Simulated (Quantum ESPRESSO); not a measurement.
## Band extrema and thermoelectric coefficients of GaAs

Wanted: the gap, valleys, effective masses and constant-relaxation-time transport of GaAs.

Method: DFT PBEsol, scalar-relativistic, plane waves, GBRV ultrasoft pseudopotentials, in Quantum ESPRESSO 7.5.

**Measured values to reproduce.**

For GaAs, zincblende (commercial semi-insulating (001) wafer, relaxed), “Investigation of Radiation Effect on Structural and Optical Properties of GaAs under High-Energy Electron Irradiation” (2022, pmc:9457441) gives, by high-resolution XRD, reciprocal space mapping: lattice constant a (cubic a from (004) reciprocal space maps; peak position was aligned …) 5.653 Å [Peak position aligned to 66.049 deg for all samples, so the value is effectively fixed by …].

“Evidence of valence band perturbations in GaAsN/GaAs(001): A combined variable-angle spectroscopic ellipsometry and modulated photoreflectance investigation” (2008, arxiv:0805.2212) reports for GaAs, zincblende, by modulated photoreflectance, low-field lineshape fit (semi-insulating GaAs(001) reference substrate, 300 K): band gap (direct gap E0 at Gamma from PR) 1.418 ± 0.005 eV.

**1. Set-up**

It takes space group F-43m (No. 216, cubic). Conventional cell: a = 5.653 Å, b = 5.653 Å, c = 5.653 Å, α = 90.00°, β = 90.00°, γ = 90.00°. Nearest to As lie 4 Ga at 2.45 Å. Ga has 4 As at 2.45 Å nearest. Farther neighbours are not listed.

**2. A first look on a coarse mesh**

A cheap first run: it tells metal from semiconductor and sets the mesh and the occupations of what follows.

Contents of probe.in:

```
&control
   calculation = 'scf'
   prefix = 'x'
   outdir = './tmp'
   pseudo_dir = './pseudo'
   tprnfor = .true.
   tstress = .true.
   verbosity = 'high'
/
&system
   ibrav = 0
   nat = 2
   ntyp = 2
   ecutwfc = 45.0
   ecutrho = 270.0
   occupations = 'smearing'
   smearing = 'gaussian'
   degauss = 0.01
/
&electrons
   conv_thr = 1.0d-07
   mixing_beta = 0.7
   electron_maxstep = 100
/
ATOMIC_SPECIES
 As     74.9216  As.upf
 Ga     69.7230  Ga.upf
CELL_PARAMETERS angstrom
     0.000000000    2.826500000    2.826500000
     2.826500000    0.000000000    2.826500000
     2.826500000    2.826500000    0.000000000
ATOMIC_POSITIONS crystal
 As     0.000000000   0.000000000   0.000000000
 Ga     0.250000000   0.250000000   0.250000000
K_POINTS automatic
 6 6 6 0 0 0
```

On the command line:

```
$ OMP_NUM_THREADS=1 mpirun -n 4 pw.x -nk 4 -in probe.in > probe.out
```

The log of the run:

```text
Program PWSCF v.7.5

     This program is part of the open-source Quantum ESPRESSO suite
     for quantum simulation of materials; please cite
         "P. Giannozzi et al., J. Phys.:Condens. Matter 21 395502 (2009);
         "P. Giannozzi et al., J. Phys.:Condens. Matter 29 465901 (2017);
         "P. Giannozzi et al., J. Chem. Phys. 152 154105 (2020);
     in publications or presentations arising from this work. More details at

     Message from routine setup:
     using ibrav=0 with symmetry is DISCOURAGED, use correct ibrav instead

     G-vector sticks info
     --------------------
     sticks:   dense  smooth     PW     G-vecs:    dense   smooth      PW
     Sum        1069     703    211                22995    12387    2109

     Using Slab Decomposition

     bravais-lattice index     =            0
     lattice parameter (alat)  =       7.5538  a.u.
     unit-cell volume          =     304.7709 (a.u.)^3
     number of atoms/cell      =            2
     number of atomic types    =            2
     number of electrons       =        24.00
     number of Kohn-Sham states=           16
     kinetic-energy cutoff     =      45.0000  Ry
     charge density cutoff     =     270.0000  Ry
     scf convergence threshold =      1.0E-07
     mixing beta               =       0.7000
     number of iterations used =            8  plain     mixing
     Exchange-correlation= SLA  PW   PSX  PSC
                           (   1   4  10   8   0   0   0)

     celldm(1)=   7.553754  celldm(2)=   0.000000  celldm(3)=   0.000000
     celldm(4)=   0.000000  celldm(5)=   0.000000  celldm(6)=   0.000000

     crystal axes: (cart. coord. in units of alat)
               a(1) = (   0.000000   0.707107   0.707107 )
               a(2) = (   0.707107   0.000000   0.707107 )
               a(3) = (   0.707107   0.707107   0.000000 )

     reciprocal axes: (cart. coord. in units 2 pi/alat)
               b(1) = ( -0.707107  0.707107  0.707107 )
               b(2) = (  0.707107 -0.707107  0.707107 )
               b(3) = (  0.707107  0.707107 -0.707107 )

     PseudoPot. # 1 for As read from file:
     ./pseudo/As.upf
     Pseudo is Ultrasoft + core correction, Zval =  5.0
     Using radial grid of  875 points,  6 beta functions with:
                l(1) =   0
                l(2) =   0
                l(3) =   1
                l(4) =   1
                l(5) =   2
                l(6) =   2
     Q(r) pseudized with  8 coefficients,  rinner =    1.300   1.300   1.300
                                                       1.300   1.300

     PseudoPot. # 2 for Ga read from file:
     ./pseudo/Ga.upf
     Pseudo is Ultrasoft + core correction, Zval = 19.0
     Using radial grid of  871 points,  6 beta functions with:
                l(1) =   0
                l(2) =   0
                l(3) =   1
                l(4) =   1
                l(5) =   2
                l(6) =   2
     Q(r) pseudized with  8 coefficients,  rinner =    1.250   1.250   1.250
                                                       1.250   1.250

     atomic species   valence    mass     pseudopotential
     As                5.00    74.92160     As( 1.00)
     Ga               19.00    69.72300     Ga( 1.00)

     24 Sym. Ops. (no inversion) found

                                    s                        frac. trans.

      isym =  1     identity

 cryst.   s( 1) = (     1          0          0      )
                  (     0          1          0      )
                  (     0          0          1      )

 cart.    s( 1) = (  1.0000000 -0.0000000  0.0000000 )
                  ( -0.0000000  1.0000000  0.0000000 )
                  ( -0.0000000  0.0000000  1.0000000 )

      isym =  2     180 deg rotation - cart. axis [0,0,1]

 cryst.   s( 2) = (     0          1         -1      )
                  (     1          0         -1      )
                  (     0          0         -1      )

 cart.    s( 2) = ( -1.0000000  0.0000000  0.0000000 )
                  (  0.0000000 -1.0000000  0.0000000 )
                  (  0.0000000 -0.0000000  1.0000000 )

      isym =  3     180 deg rotation - cart. axis [0,1,0]

 cryst.   s( 3) = (     0         -1          1      )
                  (     0         -1          0      )
                  (     1         -1          0      )

 cart.    s( 3) = ( -1.0000000 -0.0000000 -0.0000000 )
                  (  0.0000000  1.0000000 -0.0000000 )
                  (  0.0000000  0.0000000 -1.0000000 )

      isym =  4     180 deg rotation - cart. axis [1,0,0]

 cryst.   s( 4) = (    -1          0          0      )
                  (    -1          0          1      )
                  (    -1          1          0      )

 cart.    s( 4) = (  1.0000000  0.0000000 -0.0000000 )
                  ( -0.0000000 -1.0000000 -0.0000000 )
                  ( -0.0000000 -0.0000000 -1.0000000 )

      isym =  5     120 deg rotation - cart. axis [-1,-1,-1]

 cryst.   s( 5) = (     0          0          1      )
[...]
cart.    s( 5) = (  0.0000000  1.0000000 -0.0000000 )
[...]
isym =  6     120 deg rotation - cart. axis [-1,1,1]

 cryst.   s( 6) = (     1         -1          0      )
[...]
cart.    s( 6) = ( -0.0000000 -1.0000000 -0.0000000 )
[...]
isym =  7     120 deg rotation - cart. axis [1,1,-1]

 cryst.   s( 7) = (    -1          1          0      )
[...]
cart.    s( 7) = ( -0.0000000  1.0000000  0.0000000 )
[...]
isym =  8     120 deg rotation - cart. axis [1,-1,1]

 cryst.   s( 8) = (     0          0         -1      )
[...]
cart.    s( 8) = (  0.0000000 -1.0000000  0.0000000 )
[...]
isym =  9     120 deg rotation - cart. axis [1,1,1]

 cryst.   s( 9) = (     0          1          0      )
[...]
cart.    s( 9) = ( -0.0000000  0.0000000  1.0000000 )
[...]
isym = 10     120 deg rotation - cart. axis [-1,1,-1]

 cryst.   s(10) = (    -1          0          1      )
[...]
cart.    s(10) = (  0.0000000 -0.0000000  1.0000000 )
[...]
isym = 11     120 deg rotation - cart. axis [1,-1,-1]

 cryst.   s(11) = (     1          0         -1      )
[...]
cart.    s(11) = (  0.0000000  0.0000000 -1.0000000 )
[...]
isym = 12     120 deg rotation - cart. axis [-1,-1,1]

 cryst.   s(12) = (     0         -1          0      )
[...]
-86.9674 -86.9669 -86.9669  -7.6037  -7.5741  -7.5741  -7.4997  -7.4997
    -5.2679   4.4285   6.7858   6.7858   8.7480  11.4151  11.4151  11.7893

     occupation numbers
     1.0000   1.0000   1.0000   1.0000   1.0000   1.0000   1.0000   1.0000
     1.0000   1.0000   1.0000   1.0000   0.0000   0.0000   0.0000   0.0000

          k = 0.2357 0.2357-0.2357 (  1540 PWs)   bands (ev):

   -86.9676 -86.9670 -86.9670  -7.6444  -7.5641  -7.5641  -7.4978  -7.4978
    -4.4334   1.7522   6.2374   6.2374   8.3143  11.8232  11.8232  14.3253

     occupation numbers
     1.0000   1.0000   1.0000   1.0000   1.0000   1.0000   1.0000   1.0000
     1.0000   1.0000   1.0000   1.0000   0.0000   0.0000   0.0000   0.0000

          k =-0.3536-0.3536 0.3536 (  1538 PWs)   bands (ev):

   -86.9673 -86.9671 -86.9671  -7.6625  -7.5604  -7.5604  -7.4954  -7.4954
    -3.8088   0.4831   6.0221   6.0221   8.0939  11.7535  11.7535  14.7742

     occupation numbers
     1.0000   1.0000   1.0000   1.0000   1.0000   1.0000   1.0000   1.0000
     1.0000   1.0000   1.0000   1.0000   0.0000   0.0000   0.0000   0.0000

          k = 0.2357 0.0000-0.0000 (  1531 PWs)   bands (ev):

[...]
occupation numbers
[...]
k = 0.3536 0.1179-0.1179 (  1549 PWs)   bands (ev):

[...]
occupation numbers
[...]
k =-0.2357-0.4714 0.4714 (  1555 PWs)   bands (ev):

[...]
occupation numbers
[...]
k =-0.1179-0.3536 0.3536 (  1557 PWs)   bands (ev):

[...]
occupation numbers
[...]
k = 0.0000-0.2357 0.2357 (  1558 PWs)   bands (ev):

[...]
occupation numbers
[...]
k = 0.4714 0.0000-0.0000 (  1552 PWs)   bands (ev):

[...]
occupation numbers
[...]
k =-0.1179-0.5893 0.5893 (  1553 PWs)   bands (ev):

[...]
occupation numbers
[...]
k =-0.0000-0.4714 0.4714 (  1550 PWs)   bands (ev):

[...]
occupation numbers
[...]
k =-0.7071 0.0000 0.0000 (  1588 PWs)   bands (ev):

[...]
occupation numbers
[...]
k =-0.2357-0.4714 0.7071 (  1564 PWs)   bands (ev):

[...]
occupation numbers
[...]
k =-0.1179-0.3536 0.5893 (  1556 PWs)   bands (ev):

   -86.9675 -86.9674 -86.9673  -7.6758  -7.5519  -7.5404  -7.5077  -7.4957
    -3.2542   0.6384   3.4674   4.6844  10.7278  11.4373  13.3253  14.5191

     occupation numbers
     1.0000   1.0000   1.0000   1.0000   1.0000   1.0000   1.0000   1.0000
     1.0000   1.0000   1.0000   1.0000   0.0000   0.0000   0.0000   0.0000

          k =-0.7071 0.2357 0.0000 (  1558 PWs)   bands (ev):

   -86.9676 -86.9675 -86.9672  -7.6849  -7.5436  -7.5341  -7.5149  -7.4920
    -3.0189   0.4494   3.7880   3.9281  10.3499  10.5624  14.2314  14.5240

     occupation numbers
     1.0000   1.0000   1.0000   1.0000   1.0000   1.0000   1.0000   1.0000
     1.0000   1.0000   1.0000   1.0000   0.0000   0.0000   0.0000   0.0000

     the Fermi energy is     7.4151 ev

!    total energy              =    -455.01945922 Ry
     estimated scf accuracy    <       0.00000004 Ry
     smearing contrib. (-TS)   =      -0.00000574 Ry
     internal energy E=F+TS    =    -455.01945348 Ry

     The total energy is F=E-TS. E is the sum of the following terms:
     one-electron contribution =    -407.06172410 Ry
     hartree contribution      =     211.28346881 Ry
     xc contribution           =     -79.31115535 Ry
     ewald contribution        =    -179.93004284 Ry

     convergence has been achieved in  10 iterations

     Forces acting on atoms (cartesian axes, Ry/au):

     atom    1 type  1   force =     0.00000000    0.00000000    0.00000000
     atom    2 type  2   force =     0.00000000    0.00000000   -0.00000000
     The non-local contrib.  to forces
     atom    1 type  1   force =    -0.00000000   -0.00000000   -0.00000000
     atom    2 type  2   force =     0.00000000    0.00000000    0.00000000
     The ionic contribution  to forces
     atom    1 type  1   force =     0.00000000    0.00000000    0.00000000
     atom    2 type  2   force =    -0.00000000    0.00000000   -0.00000000
     The local contribution  to forces
     atom    1 type  1   force =     0.00000000    0.00000000   -0.00000000
     atom    2 type  2   force =     0.00000000    0.00000000    0.00000000
     The core correction contribution to forces
     atom    1 type  1   force =     0.00000000    0.00000000    0.00000000
     atom    2 type  2   force =     0.00000000    0.00000000    0.00000000
     The Hubbard contrib.    to forces
     atom    1 type  1   force =     0.00000000    0.00000000    0.00000000
     atom    2 type  2   force =     0.00000000    0.00000000    0.00000000
     The SCF correction term to forces
     atom    1 type  1   force =     0.00000000    0.00000000    0.00000000
     atom    2 type  2   force =     0.00000000   -0.00000000    0.00000000

     Total force =     0.000000     Total SCF correction =     0.000000

     Computing stress (Cartesian axis) and pressure

          total   stress  (Ry/bohr**3)                   (kbar)     P=       -2.90
  -0.00001974  -0.00000000  -0.00000000           -2.90       -0.00       -0.00
  -0.00000000  -0.00001974  -0.00000000           -0.00       -2.90       -0.00
  -0.00000000  -0.00000000  -0.00001974           -0.00       -0.00       -2.90

     kinetic stress (kbar)   8756.93     -0.00      0.00
                               -0.00   8756.93     -0.00
                                0.00     -0.00   8756.93

     local   stress (kbar)  -7904.98      0.00      0.00
                                0.00  -7904.98      0.00
                                0.00      0.00  -7904.98

     nonloc. stress (kbar)   1410.81      0.00     -0.00
                                0.00   1410.81      0.00
                                0.00      0.00   1410.81

     hartree stress (kbar)  33993.69      0.00      0.00
                                0.00  33993.69      0.00
                                0.00      0.00  33993.69

     exc-cor stress (kbar)   9903.72      0.00     -0.00
                                0.00   9903.72     -0.00
                               -0.00     -0.00   9903.72

     corecor stress (kbar) -17213.88     -0.00      0.00
                               -0.00 -17213.88     -0.00
                                0.00     -0.00 -17213.88

     ewald   stress (kbar) -28949.20      0.00      0.00
                                0.00 -28949.20      0.00
                                0.00      0.00 -28949.20

     hubbard stress (kbar)      0.00      0.00      0.00
                                0.00      0.00      0.00
                                0.00      0.00      0.00

     DFT-D   stress (kbar)      0.00      0.00      0.00
[...]
XDM     stress (kbar)      0.00      0.00      0.00
[...]
dft-nl  stress (kbar)      0.00      0.00      0.00
                                0.00      0.00      0.00
                                0.00      0.00      0.00

     TS-vdW  stress (kbar)      0.00      0.00      0.00
                                0.00      0.00      0.00
                                0.00      0.00      0.00

     MDB     stress (kbar)      0.00      0.00      0.00
                                0.00      0.00      0.00
                                0.00      0.00      0.00

     3D-RISM stress (kbar)      0.00      0.00      0.00
                                0.00      0.00      0.00
                                0.00      0.00      0.00

     Writing all to output data dir ./tmp/x.save/ :
     XML data file, charge density, pseudopotentials, collected wavefunctions

   JOB DONE.
```

The job ended after 4.4 s (4 MPI ranks of Arm Neoverse V1, shared host; peak memory 0.08 GiB; 17 s of CPU time).

This step gave:

| Property | Result |
| --- | --- |
| free energy | -6190.8551 eV |
| energy per atom | -3095.4275 eV |
| volume per atom | 22.58 Å³ |
| pressure | -0.29 GPa |
| gap on the ground-state mesh | 0.4503 eV |

The cell starts near rest (-0.3 GPa), and the mesh shows a gap of 0.45 eV.

[end of part 1 of 7]

[Launcher and loader lines and one remark on files are left out of these logs.]

[Logs are printed without paths, hosts, clocks, repeated set-up lines and the standing remarks that a program may print on its own settings, such as how far it seeks lower states.]

[Hosts, paths, dates, database ids (printed as entryN), source tags and the programs' standing remarks are cut or masked in the printed files.]
